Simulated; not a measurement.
# Angle-resolved view of the (111) face of rock-salt TaC (slab Ta6C5), part 2 of 4

Wanted: the bands by layer, the work function or ionisation potential, and valence spectra of the (111) face of rock-salt TaC (slab Ta6C5).

DFT, PBE, plane-wave PAW, default files, scalar-relativistic (the session's first sound run).

So far, work function, upper face (eV): step 3 (relaxation) 4.73.

### Step 4. Layer-resolved bands, DOS and potential

This is the main run. States are solved along the surface zone's path and weighed by where they lie along the normal, since photoemission sees the top layers.

input.yaml

```yaml
crystal:
  lattice:
    - [3.1437967492, 0.0, 0.0]
    - [1.5718983746, 2.7226078491, 0.0]
    - [0.0, 0.0, 26.8344964841]
  atoms:
    - { symbol: Ta, position: [0.0, 1.0, 0.7384953059] }
    - { symbol: C, position: [0.6666666667, 0.6666666667, 0.6955345743] }
    - { symbol: Ta, position: [0.3333333333, 0.3333333333, 0.646631113] }
    - { symbol: C, position: [0.0, 0.0, 0.5973974195] }
    - { symbol: Ta, position: [0.6666666667, 0.6666666667, 0.547828348] }
    - { symbol: C, position: [0.3333333333, 0.3333333333, 0.5] }
    - { symbol: Ta, position: [0.0, 1.0, 0.452171652] }
    - { symbol: C, position: [0.6666666667, 0.6666666667, 0.4026025805] }
    - { symbol: Ta, position: [0.3333333333, 0.3333333333, 0.353368887] }
    - { symbol: C, position: [0.0, 0.0, 0.3044654257] }
    - { symbol: Ta, position: [0.6666666667, 0.6666666667, 0.2615046941] }
kpoints:
  mp_grid: { grid: [12, 12, 1] }
scf:
  occupations: { method: fermi_dirac, width: 0.05 }
  n_extra_bands: 10
hamiltonian:
  xc: pbe
  pseudopotentials: { kind: paw }
output:
  forces: true
  write_potential: true
  volumetric_format: []
  efg: { contact_densities: true }
  dos:
    projected: true
    de: 0.05
    e_range: [-30, 12]
    method: { smearing: { sigma: 0.15, scheme: gaussian } }
  eigenstates:
    kpoints:
      - [-0.33333333, 0.33333333, 0.0]
      - [-0.375, 0.3125, 0.0]
      - [-0.41666667, 0.29166667, 0.0]
      - [-0.45833333, 0.27083333, 0.0]
      - [0.5, 0.25, 0.0]
      - [0.45833333, 0.22916667, 0.0]
      # [... 30 more points ...]
      - [-0.375, 0.25, 0.0]
      - [-0.35416667, 0.29166667, 0.0]
    e_range: [-8.0, 4.0]
    unfold:
      supercell_matrix: [[1, 0, 0], [0, 1, 0], [0, 0, 1]]
      layers:
        axis: 3
        edges: [0.112442, 0.377985, 0.383518, 0.616482, 0.622014, 0.887557]
```

Run with:

```sh
$ dft run input.yaml --threads 2 --pin off --max-ram 6144MiB --backend cpu --events-out ev --progress --plain --runs-dir out
```

Numbers of over 12 decimals in the logs are rounded to 6 here.

Output:

```text
[...]
Crystal: 11 atoms, lattice volume = 229.685 Å³
Basis set: ecut = 420 eV, 4445 PW (Γ), exchange–correlation on 48×48×360 points (8 copies of the dense FFT grid, shifted against one another)
Bands: 59, of which v1, the nominal top of the filled ones, is band 49 counted from 1 (48 counted from 0)
Symmetry: 12 space group operations
[...]
k-points: 19 of 144
[...]
SCF iter   1: F=—  HF=-60852.199299 eV  |F-HF|=—  |Δ(HF+E_count)|=         —  Δρ=4.32e-3  dr2=2.90e-1  ethr=1.77e-3  ⟨swp⟩=8.1  Hψ=5346  notcnv=0  defer=3
[...]
SCF iter   8: F=-60852.174151 eV  HF=-60852.174151 eV  |F-HF|=5.65e-8  |Δ(HF+E_count)|=   4.22e-8  Δρ=4.28e-6  dr2=2.83e-8  ethr=1.02e-10  ⟨swp⟩=20.7  Hψ=10739  notcnv=0
SCF 1 converged in 8 iterations: F = -60852.174151 eV  dr2 = 2.83e-8
[...]
SCF converged after 8 iterations
Free energy (F): -60852.174151 eV
[...]
Internal energy: -60852.137116 eV  (E = F + TS)
E sigma→0 (E₀):  -60852.155634 eV
Entropy (-TS):   -0.037035 eV (-3.367 meV/atom)
Fermi energy:    9.074103 eV
[...]
--- Forces (eV/Å), atoms counted from 1 ---
  atom   1  Ta     0.00000000    -0.00000000     0.00187345
  atom   2  C     -0.00000000     0.00000000     0.00127091
  atom   3  Ta     0.00000000     0.00000000    -0.00016815
  atom   4  C      0.00000000     0.00000000    -0.00151877
  atom   5  Ta    -0.00000000    -0.00000000    -0.23290795
  atom   6  C     -0.00000000     0.00000000     0.00000000
  atom   7  Ta    -0.00000000     0.00000000     0.23290795
  atom   8  C      0.00000000    -0.00000000     0.00151877
  atom   9  Ta    -0.00000000    -0.00000000     0.00016815
  atom  10  C     -0.00000000    -0.00000000    -0.00127091
  atom  11  Ta    -0.00000000     0.00000000    -0.00187345
  max |Σ_I F_I| component: 1.17e-17 eV/Å
[...]
atom   1  Ta V_zz =   +38.144120   η = 0.0000   by run symmetry: allowed
            electrostatic potential = -14487.754761 V   contact ρ = 8154483.909314 e/Å³
  atom   2  C  V_zz =    +0.069844   η = 0.0000   by run symmetry: allowed
            electrostatic potential = -417.714447 V   contact ρ = 868.887688 e/Å³
  atom   3  Ta V_zz =    -1.161050   η = 0.0000   by run symmetry: allowed
            electrostatic potential = -14487.451578 V   contact ρ = 8154437.247513 e/Å³
  atom   4  C  V_zz =    -0.186891   η = 0.0000   by run symmetry: allowed
            electrostatic potential = -417.837756 V   contact ρ = 868.286089 e/Å³
  atom   5  Ta V_zz =    -0.611497   η = 0.0000   by run symmetry: allowed
            electrostatic potential = -14487.213471 V   contact ρ = 8154444.329782 e/Å³
  atom   6  C  V_zz =    +0.155814   η = 0.0000   by run symmetry: allowed
            electrostatic potential = -417.656819 V   contact ρ = 868.529690 e/Å³
  atom   7  Ta V_zz =    -0.611497   η = 0.0000   by run symmetry: allowed
            electrostatic potential = -14487.213471 V   contact ρ = 8154444.329782 e/Å³
  atom   8  C  V_zz =    -0.186891   η = 0.0000   by run symmetry: allowed
            electrostatic potential = -417.837756 V   contact ρ = 868.286089 e/Å³
  atom   9  Ta V_zz =    -1.161050   η = 0.0000   by run symmetry: allowed
            electrostatic potential = -14487.451578 V   contact ρ = 8154437.247513 e/Å³
  atom  10  C  V_zz =    +0.069844   η = 0.0000   by run symmetry: allowed
            electrostatic potential = -417.714447 V   contact ρ = 868.887688 e/Å³
  atom  11  Ta V_zz =   +38.144120   η = 0.0000   by run symmetry: allowed
            electrostatic potential = -14487.754761 V   contact ρ = 8154483.909314 e/Å³
--- Band table (eV; the first three rows and the last of 19) ---
  k-point 0: bands = [... 45 lower, 8.0936, 8.0936, 8.3679, 8.4218, 8.8423, 8.8423, 9.3950, 9.3950, ... 6 higher]
  k-point 1: bands = [... 45 lower, 7.9576, 8.2786, 8.3423, 8.3938, 8.7536, 8.9375, 9.2885, 9.5486, ... 6 higher]
  k-point 2: bands = [... 45 lower, 7.8756, 8.0507, 8.0708, 8.7408, 8.8743, 9.3035, 9.3836, 9.7116, ... 6 higher]
  k-point 18: bands = [... 45 lower, 8.2908, 8.7592, 8.7592, 10.0084, 10.0084, 10.1771, 10.7973, 10.7973, ... 6 higher]
```

Run time: 27 s. Hardware: 2 threads of Arm Neoverse V2, shared host; peak memory 0.62 GiB; 52 s of CPU time.

This step gave:

```
share of occupied states in no projected shell : 0.009 of the occupied states in the window
DOS at the Fermi level                         : 4.438 states/eV/cell
work function, upper face                      : 4.730 eV
work function, lower face                      : 4.730 eV
```

A(k,E), total over k along the path and E. Zero: Fermi level.

Values in eV⁻¹, 12 rows by 16 columns, each cell a mean:
```
3.1 1.7 3.2 2.0 3.4 2.8 4.2 3.8 3.7 4.3 2.7 0.8 0.7 1.2 1.4 2.9
1.0 2.2 2.4 3.2 2.8 4.2 4.1 4.1 4.0 2.6 0.8 1.5 2.9 2.1 1.6 1.1
3.7 2.6 1.9 1.7 3.3 4.3 4.9 5.0 3.1 1.6 2.3 2.1 1.1 1.8 2.4 3.6
1.1 2.4 3.3 4.1 4.2 3.7 4.2 3.5 3.3 3.2 2.0 1.6 1.6 1.3 2.0 1.3
0.1 0.2 0.4 0.7 0.5 1.4 2.3 2.5 1.9 0.7 1.3 1.8 1.6 1.4 0.6 0.1
0.1 0.1 0.2 0.2 1.3 3.3 3.2 3.1 3.1 2.8 1.8 1.3 1.2 0.4 0.2 0.1
0.3 0.4 0.8 2.6 4.3 3.0 1.2 2.1 2.7 2.9 3.1 2.1 1.3 1.6 1.1 0.4
6.0 5.8 7.1 7.2 5.3 3.6 4.6 4.0 4.2 5.1 4.5 4.7 5.6 5.6 4.7 5.9
5.3 6.5 5.0 2.2 3.3 4.1 3.5 3.7 4.2 3.5 4.7 5.9 5.8 6.5 7.5 5.4
2.9 2.5 2.6 4.2 2.4 1.3 1.4 1.4 1.6 3.1 2.7 1.5 1.5 1.4 2.0 3.0
4.1 2.9 3.4 2.6 1.5 0.6 0.3 0.3 1.0 1.7 2.1 1.5 1.3 1.3 1.8 4.0
0.4 0.9 0.2 0.2 1.1 1.2 1.1 1.1 1.3 1.0 1.1 1.7 1.2 1.3 1.7 0.5
```
Columns: k along the path (Å⁻¹) from 0 to 3.15; rows upwards: E (eV) from -7.7 to 1.40.

A(k,E), top over k along the path and E. Zero: Fermi level.

Values in eV⁻¹, 12 rows by 16 columns, each cell a mean:
```
0.62 0.48 1.19 0.63 1.10 0.68 0.97 0.83 0.99 1.49 0.83 0.22 0.19 0.27 0.36 0.60
0.24 0.39 0.49 1.07 0.91 1.33 1.07 1.20 1.47 0.78 0.23 0.54 1.19 0.95 0.48 0.27
1.75 1.11 0.72 0.45 1.19 1.68 1.85 1.85 0.98 0.51 0.90 0.91 0.34 0.56 1.00 1.69
0.54 1.11 1.36 1.63 1.49 1.12 1.09 1.00 1.30 1.31 0.70 0.36 0.29 0.34 0.81 0.59
0.05 0.07 0.16 0.25 0.17 0.31 0.56 0.54 0.42 0.19 0.27 0.28 0.23 0.33 0.20 0.05
0.04 0.04 0.05 0.06 0.27 0.73 0.75 0.72 0.68 0.60 0.36 0.28 0.27 0.09 0.05 0.04
0.10 0.11 0.19 0.54 0.86 0.69 0.31 0.49 0.59 0.74 0.93 0.72 0.47 0.39 0.28 0.11
1.63 1.57 1.73 1.73 1.35 1.14 1.49 1.33 1.20 1.30 1.26 1.52 1.86 1.83 1.41 1.61
0.92 1.38 1.24 0.50 0.81 0.94 0.74 0.80 0.99 0.76 1.09 1.22 1.13 1.28 1.55 0.94
1.15 0.78 0.75 1.38 0.81 0.40 0.37 0.38 0.52 1.01 0.66 0.32 0.30 0.32 0.53 1.13
0.72 0.66 0.70 0.51 0.44 0.20 0.08 0.11 0.33 0.47 0.58 0.42 0.40 0.41 0.50 0.71
0.06 0.11 0.04 0.04 0.23 0.37 0.40 0.39 0.32 0.20 0.23 0.43 0.38 0.38 0.31 0.07
```
Columns: k along the path (Å⁻¹) from 0 to 3.15; rows upwards: E (eV) from -7.7 to 1.40.

A(k,E), middle over k along the path and E. Zero: Fermi level.

Ten even steps from '0' (0.0 eV⁻¹) to '9' (5.3 eV⁻¹), each cell a mean:
```
311121122134444432220000001133
431001001222322111211111110003
013421111234543212100000000110
000023221111211120000000001100
000000111111112211110000011000
000000001123432100001111100000
000000112322222111000000110000
000000110002331100112222101000
000000000022012210001222210000
000000000131112223221000000000
000000001333433321211111100000
000000135411012223331000110000
000012443331112322111111001100
234457754212321244331122222222
988887654323223236664455566889
777641123465555543237866689877
012121111100100011121245432210
011112211011111101332100000110
332125410000000000121000000133
642342221000000011111111110136
012200011000000002121100001220
000000001100000010001111111200
```
Columns: k along the path (Å⁻¹) from 0 to 3.15; rows upwards: E (eV) from -7.7 to 1.40.

Peaks of A(k,E) at the labelled points: for each region the eleven nearest the zero at most, each over 6 % of that point's highest, and the highest may be left out; weight and spread sum the levels within three half widths or 0.3 eV, so near peaks share levels. Peaks of the spectral function, the first 40 of 69 rows:

| point | weight on | E (eV) | A (1/eV) | weight near the peak | rms spread of levels (eV) |
| --- | --- | --- | --- | --- | --- |
| K | total | -4.86 | 15.46 | 4 | 0.025 |
| K | total | -4.5 | 13.17 | 5 | 0.117 |
| K | total | -4.26 | 9.537 | 5 | 0.117 |
| K | total | -0.78 | 8.237 | 2 | 0 |
| K | total | -0.32 | 8.25 | 2 | 0 |
| K | total | 0.94 | 8.9 | 3 | 0.08 |
| K | total | 1.08 | 5.776 | 3 | 0.08 |
| K | top | -5.7 | 3.917 | 0.981 | 0 |
| K | top | -4.86 | 2.379 | 0.617 | 0.027 |
| K | top | -4.48 | 2.148 | 1.361 | 0.108 |
| K | top | -4.26 | 4.017 | 1.361 | 0.108 |
| K | top | -0.78 | 4.065 | 0.992 | 0 |
| K | top | -0.32 | 3.893 | 0.948 | 0 |
| K | top | 0.94 | 1.775 | 0.513 | 0.068 |
| K | middle | -6.58 | 8.783 | 2.657 | 0.042 |
| K | middle | -4.86 | 10.31 | 2.669 | 0.022 |
| K | middle | -4.5 | 8.468 | 2.135 | 0.048 |
| K | middle | 0.94 | 5.276 | 1.935 | 0.083 |
| K | middle | 1.1 | 4.025 | 1.935 | 0.083 |
| Γ | total | -4.14 | 11.24 | 3 | 0.024 |
| Γ | total | -2.92 | 8.25 | 2 | 0 |
| Γ | total | -2.5 | 4.455 | 1 | 0 |
| Γ | total | -1.62 | 8.645 | 3 | 0.118 |
| Γ | total | -1.38 | 5.287 | 3 | 0.118 |
| Γ | total | -0.98 | 8.974 | 3 | 0.129 |
| Γ | total | -0.68 | 8.17 | 2 | 0.027 |
| Γ | total | -0.24 | 8.586 | 2 | 0 |
| Γ | total | 0.34 | 11.6 | 3 | 0.021 |
| Γ | total | 1.02 | 11.52 | 3 | 0.022 |
| Γ | top | -4.14 | 3.503 | 0.917 | 0.022 |
| Γ | top | -2.92 | 1.678 | 0.4 | 0 |
| Γ | top | -2.5 | 1.316 | 0.303 | 0 |
| Γ | top | -1.62 | 2.161 | 0.762 | 0.119 |
| Γ | top | -1.38 | 1.393 | 0.762 | 0.119 |
| Γ | top | -0.98 | 1.962 | 0.884 | 0.136 |
| Γ | top | -0.68 | 3.677 | 0.959 | 0.027 |
| Γ | top | -0.24 | 2.844 | 0.664 | 0 |
| Γ | top | 0.32 | 2.78 | 0.707 | 0.019 |
| Γ | top | 1.02 | 2.964 | 0.761 | 0.02 |
| Γ | middle | -4.66 | 2.151 | 0.469 | 0 |

The DOS has structure finer than the step of the table below, so its rows give means over 1 eV, whole bins alone (the curve runs from -16.3 to 1.12 eV). Peaks (eV: height): total -11.7: 7.35, -6.5: 5.71, -4.8: 17.6, -0.4: 6.63; Ta 5d -11.7: 2.26, -4.8: 7.72, -1.1: 4.33, -0.4: 5.08; C 2p -6.5: 2.79, -4.8: 9.07; C 2s -11.7: 4.20; Ta 6s -12.8: 0.702, -11.9: 0.720, -6.5: 0.624, -1.0: 0.916.

* holds the states left over by the projection beside any projected weight of its own. Table of DOS by E, zero at the Fermi level; means over each step; values in states/eV/cell:

| E (eV) | total | Ta 5d | C 2p | C 2s | Ta 6s | Ta 6p* |
| --- | --- | --- | --- | --- | --- | --- |
| -15 | 0.00843 | 8.9e-6 | 6.5e-5 | 0.00308 | 0.00521 | 5.8e-5 |
| -14 | 0.398 | 0.00402 | 0.00840 | 0.157 | 0.221 | 0.00678 |
| -13 | 1.33 | 0.118 | 0.0465 | 0.622 | 0.507 | 0.0394 |
| -12 | 5.20 | 1.52 | 0.0873 | 2.84 | 0.601 | 0.146 |
| -11 | 3.02 | 0.742 | 0.0387 | 1.97 | 0.162 | 0.111 |
| -10 | 0.0396 | 0.00381 | 3.0e-4 | 0.0327 | 8.4e-4 | 0.00192 |
| -9 | 0.00373 | 0.00145 | 0.00160 | 4.2e-5 | 6.2e-4 | 1.7e-5 |
| -8 | 0.777 | 0.296 | 0.336 | 0.0237 | 0.113 | 0.00806 |
| -7 | 3.39 | 1.25 | 1.57 | 0.110 | 0.403 | 0.0560 |
| -6 | 4.14 | 1.44 | 2.09 | 0.110 | 0.414 | 0.0980 |
| -5 | 11.3 | 4.87 | 5.79 | 0.130 | 0.193 | 0.325 |
| -4 | 7.91 | 3.92 | 3.71 | 0.0672 | 0.0496 | 0.165 |
| -3 | 2.27 | 1.09 | 1.10 | 0.0222 | 0.0200 | 0.0401 |
| -2 | 2.24 | 1.23 | 0.887 | 0.0252 | 0.0531 | 0.0507 |
| -1 | 5.02 | 3.60 | 0.664 | 0.0588 | 0.558 | 0.139 |
| 0 | 4.74 | 3.54 | 0.641 | 0.0844 | 0.272 | 0.196 |

Sums over each group's atoms; a table of it gives point samples, which can step over narrow peaks. DOS of the group against E, zero at the Fermi level; 7 of 14 lines; values in states/eV:

| E (eV) | other layers: C 2p | other layers: Ta 5d | middle: Ta 5d | layer 1: Ta 5d | layer 3: Ta 5d | other layers: C 2s | middle: C 2p |
| --- | --- | --- | --- | --- | --- | --- | --- |
| -15 | 0 | 0 | 0 | 0 | 0 | 8.3e-6 | 0 |
| -14 | 0.00464 | 0.00106 | 0.00119 | 5.4e-4 | 5.2e-4 | 0.0807 | 0.00248 |
| -13 | 0.0267 | 0.0142 | 0.0245 | 0.00835 | 0.00586 | 0.258 | 0.00680 |
| -12 | 0.0536 | 0.486 | 0.551 | 0.151 | 0.336 | 1.53 | 0.0255 |
| -11 | 0.0259 | 0.185 | 0.339 | 0.0774 | 0.107 | 1.59 | 0.00965 |
| -10 | 0 | 2.3e-6 | 0 | 0 | 0 | 3.6e-5 | 0 |
| -9 | 0 | 0 | 0 | 0 | 0 | 0 | 0 |
| -8 | 0.224 | 0.0731 | 0.217 | 0.0161 | 0.0570 | 0.0204 | 0.142 |
| -7 | 0.933 | 0.367 | 0.507 | 0.115 | 0.252 | 0.0670 | 0.311 |
| -6 | 1.14 | 0.456 | 0.574 | 0.148 | 0.308 | 0.125 | 0.560 |
| -5 | 3.05 | 1.08 | 2.57 | 0.312 | 0.769 | 0.103 | 1.95 |
| -4 | 1.84 | 1.36 | 1.08 | 0.692 | 0.671 | 0.0353 | 0.559 |
| -3 | 0.740 | 0.256 | 0.409 | 0.130 | 0.125 | 0.00507 | 0.0773 |
| -2 | 0.563 | 0.384 | 0.292 | 0.191 | 0.194 | 0.0105 | 0.233 |
| -1 | 0.329 | 1.87 | 0.442 | 1.35 | 0.525 | 0.0349 | 0.0588 |
| 0 | 0.377 | 1.25 | 0.765 | 0.993 | 0.257 | 0.0621 | 0.154 |

This run's widths, added to any smearing of the DOS itself: Gaussian 0.3 eV, Lorentzian 0.1 eV. The intensity by binding energy, zero at the Fermi level; values in % of the maximum within 13 eV:

| binding energy (eV) | 21.2 eV | 100 eV | 1253.6 eV | 1486.7 eV | 5414.7 eV |
| --- | --- | --- | --- | --- | --- |
| -1 | 0.560 | 0.499 | 0.744 | 0.743 | 0.753 |
| 0 | 21.7 | 18.4 | 30.3 | 30.2 | 30.5 |
| 1 | 40.9 | 34.5 | 58.3 | 58.3 | 60.2 |
| 2 | 15.5 | 14.2 | 17.7 | 17.7 | 17.7 |
| 3 | 15.1 | 14.6 | 15.7 | 15.7 | 15.7 |
| 4 | 52.7 | 51.5 | 56.2 | 56.2 | 55.8 |
| 5 | 71.6 | 70.8 | 71.0 | 71.1 | 71.6 |
| 6 | 23.5 | 26.6 | 22.7 | 22.7 | 24.0 |
| 7 | 18.9 | 20.6 | 19.6 | 19.6 | 20.9 |
| 8 | 5.04 | 5.28 | 5.58 | 5.59 | 6.04 |
| 9 | 0.341 | 0.609 | 0.488 | 0.480 | 0.482 |
| 10 | 0.251 | 1.14 | 0.665 | 0.636 | 0.578 |
| 11 | 6.16 | 38.2 | 19.4 | 18.3 | 15.5 |
| 12 | - | 58.8 | 34.7 | 33.2 | 30.8 |
| 13 | - | 11.3 | 5.18 | 4.90 | 5.77 |
| 14 | - | 3.12 | 1.56 | 1.48 | 2.08 |
| 15 | - | 0.285 | 0.173 | 0.167 | 0.179 |
| 16 | - | 0.148 | 0.0974 | 0.0943 | 0.0951 |

Maxima picked by a test of local sharpness, so broad peaks and shoulders can be missing; peaks within 0.45 eV of a curve's cut are left out. Valence peaks, by row:

| photon energy (eV) | binding energy (eV) | height (% of the maximum within 13 eV) | main shell | its share (%) |
| --- | --- | --- | --- | --- |
| 21.2 | 6.55 | 26.25 | Ta 5d | 58.45 |
| 21.2 | 4.7 | 100 | Ta 5d | 62.41 |
| 21.2 | 1.05 | 41.19 | Ta 5d | 93.17 |
| 21.2 | 0.35 | 45.11 | Ta 5d | 92.27 |
| 100 | 11.65 | 77.9 | C 2s | 83.84 |
| 100 | 6.55 | 29.27 | C 2p | 57.97 |
| 100 | 4.65 | 100 | C 2p | 58.2 |
| 100 | 1 | 34.66 | Ta 5d | 82.1 |
| 100 | 0.35 | 37.57 | Ta 5d | 81.45 |
| 1254 | 11.65 | 44.52 | Ta 5d | 61.61 |
| 1254 | 6.55 | 25.98 | Ta 5d | 91.41 |
| 1254 | 4.65 | 100 | Ta 5d | 97.53 |
| 1254 | 1.05 | 58.64 | Ta 5d | 96.04 |
| 1254 | 0.35 | 62.94 | Ta 5d | 97.35 |
| 1487 | 11.7 | 42.46 | Ta 5d | 64.65 |
| 1487 | 6.55 | 25.96 | Ta 5d | 91.81 |
| 1487 | 4.65 | 100 | Ta 5d | 97.91 |
| 1487 | 1.05 | 58.65 | Ta 5d | 96.01 |
| 1487 | 0.35 | 62.92 | Ta 5d | 97.38 |
| 5415 | 11.7 | 38.29 | Ta 5d | 71.6 |
| 5415 | 6.55 | 27.58 | Ta 5d | 86.34 |
| 5415 | 4.65 | 100 | Ta 5d | 97.98 |
| 5415 | 1 | 60.54 | Ta 5d | 91.49 |
| 5415 | 0.35 | 63.67 | Ta 5d | 94.91 |

The planar mean, electrostatic potential oscillates, so the rows of the table below give means over windows of 2.53 Å about each position, cut where the curve ends. Its maxima inside the range that stand out by 2 % of the span (Å: eV): 8.6: -8.67, 10.4: -8.34, 11.2: -8.29, 13.0: -9.14, 13.9: -9.14, 15.7: -8.29, 16.4: -8.34, 18.2: -8.67. Its minima: 7.0: -18.1, 9.5: -18.8, 10.7: -9.64, 12.1: -19.0, 13.4: -10.3, 14.8: -19.0, 16.1: -9.64, 17.3: -18.8, 19.8: -18.1.

From the Fermi level. Planar mean, electrostatic potential against z; means over each step:

| z (Å) | planar mean, electrostatic potential (eV) |
| --- | --- |
| 1.26 | 4.73 |
| 3.79 | 4.61 |
| 6.33 | -6.81 |
| 8.86 | -12.7 |
| 11.39 | -12.1 |
| 13.92 | -12.6 |
| 16.45 | -11.9 |
| 18.98 | -12.6 |
| 21.51 | 1.10 |
| 24.04 | 4.72 |
| 26.57 | 4.73 |

The intensity has structure finer than the step of the table below, so its rows give means over 0.5 eV, whole bins alone (the curve runs from -16.3 to 1.43 eV). Peaks (eV: height): Ta L-beta5 -4.28: 100.0; C K -4.67: 99.4; C K, E along x -4.67: 98.6; C K, E along y -4.67: 98.6; C K, E along z -4.67: 101, -1.48: 18.7.

Shapes are the site's partial DOS without matrix elements, which overweights lines from ligand s bands. The intensity by emission energy less the core level's binding energy, zero at the Fermi level; means over each step; values in % of the unpolarised maximum:

| emission energy less the core level's binding energy (eV) | Ta L-beta5 | C K | C K, E along x | C K, E along y | C K, E along z |
| --- | --- | --- | --- | --- | --- |
| -16.0 | 10.2 | 0.0267 | 0.0267 | 0.0267 | 0.0266 |
| -15.5 | 11.6 | 0.0302 | 0.0302 | 0.0302 | 0.0300 |
| -15.0 | 13.3 | 0.0355 | 0.0354 | 0.0354 | 0.0358 |
| -14.5 | 15.4 | 0.0608 | 0.0571 | 0.0571 | 0.0681 |
| -14.0 | 17.9 | 0.154 | 0.150 | 0.150 | 0.160 |
| -13.5 | 20.8 | 0.342 | 0.346 | 0.346 | 0.336 |
| -13.0 | 23.9 | 0.620 | 0.611 | 0.611 | 0.638 |
| -12.5 | 27.0 | 0.942 | 1.02 | 1.02 | 0.789 |
| -12.0 | 29.6 | 1.21 | 1.26 | 1.26 | 1.11 |
| -11.5 | 31.4 | 1.03 | 1.12 | 1.12 | 0.858 |
| -11.0 | 32.6 | 0.609 | 0.661 | 0.661 | 0.505 |
| -10.5 | 33.4 | 0.207 | 0.226 | 0.226 | 0.170 |
| -10.0 | 34.6 | 0.152 | 0.153 | 0.153 | 0.148 |
| -9.5 | 36.6 | 0.192 | 0.192 | 0.192 | 0.191 |
| -9.0 | 39.8 | 0.294 | 0.294 | 0.294 | 0.293 |
| -8.5 | 44.4 | 1.31 | 1.27 | 1.27 | 1.39 |
| -8.0 | 50.3 | 4.89 | 4.67 | 4.67 | 5.32 |
| -7.5 | 57.4 | 10.6 | 10.9 | 10.9 | 9.89 |
| -7.0 | 65.5 | 19.7 | 19.4 | 19.4 | 20.3 |
| -6.5 | 74.1 | 26.1 | 28.0 | 28.0 | 22.3 |
| -6.0 | 82.8 | 26.2 | 25.6 | 25.6 | 27.6 |
| -5.5 | 90.7 | 37.5 | 39.6 | 39.6 | 33.2 |
| -5.0 | 96.6 | 74.3 | 74.2 | 74.2 | 74.7 |
| -4.5 | 99.6 | 87.0 | 84.7 | 84.7 | 91.7 |
| -4.0 | 99.3 | 45.0 | 40.4 | 40.4 | 54.3 |
| -3.5 | 96.6 | 24.7 | 23.1 | 23.1 | 28.0 |
| -3.0 | 92.8 | 14.0 | 16.0 | 16.0 | 9.92 |
| -2.5 | 89.1 | 9.70 | 12.2 | 12.2 | 4.73 |
| -2.0 | 85.9 | 11.3 | 14.8 | 14.8 | 4.32 |
| -1.5 | 82.7 | 12.3 | 10.7 | 10.7 | 15.6 |
| -1.0 | 78.5 | 7.51 | 6.28 | 6.28 | 9.97 |
| -0.5 | 72.6 | 8.46 | 7.26 | 7.26 | 10.8 |
| 0.0 | 64.9 | 4.63 | 4.31 | 4.31 | 4.78 |
| 0.5 | 56.3 | 0.412 | 0.381 | 0.381 | 0.423 |
| 1.0 | 47.7 | 0.178 | 0.171 | 0.171 | 0.188 |

The spectra weight each projected shell by its atomic cross section (Dirac–Hartree–Slater) and angular factor, for unpolarised light with the analyser at 54.7° from the beam. Broadening, on top of any smearing of the DOS itself: a Gaussian of 0.3 eV and a Lorentzian of 0.1 eV plus 0 times the binding energy (full widths), Fermi edge at 20 K. Each atom is damped by exp[−depth/(λ cos θ)], θ = 30° from the normal, λ from the universal curve. The files freeze Ta 4f, so the spectra stop above those lines. Curves are cut 10 eV under the photon energy, above any shell that the free atom's threshold puts out of reach, or at the lower edge of the window: 11.2 eV at 21.2 eV, 16.3 eV at 100 eV, 16.3 eV at 1253.6 eV, 16.3 eV at 1486.7 eV and 16.3 eV at 5414.7 eV. A star in tables and legends marks shells that hold the states left over by the projection (0.9 % of the filled ones), a stand-in for orbitals that the files don't project on. Dipole terms alone, which is rough above 3 keV; no background, satellites or final-state effects.

How the area divides among the shells (%):

| shell | 21.2 eV | 100 eV | 1253.6 eV | 1486.7 eV | 5414.7 eV |
| --- | --- | --- | --- | --- | --- |
| Ta 6s | 0.0 | 0.9 | 2.5 | 2.6 | 6.4 |
| Ta 5d | 70.1 | 37.2 | 89.1 | 90.1 | 89.4 |
| C 2s | 0.6 | 28.4 | 7.4 | 6.4 | 3.2 |
| C 2p | 29.1 | 33.3 | 0.7 | 0.5 | 0.1 |

(Part 2 of 4 ends here.)

[Logs are printed without paths, hosts, clocks, repeated set-up lines and the standing remarks that a program may print on its own settings, such as how far it seeks lower states.]

[Hosts, paths, dates, database ids (printed as entryN), source tags and the programs' standing remarks are cut or masked in the printed files.]

[Maps of the electrostatic potential energy from the program leave out the sawtooth potential of an applied field or a dipole correction, so their vacuum need not be flat; work functions include it.]
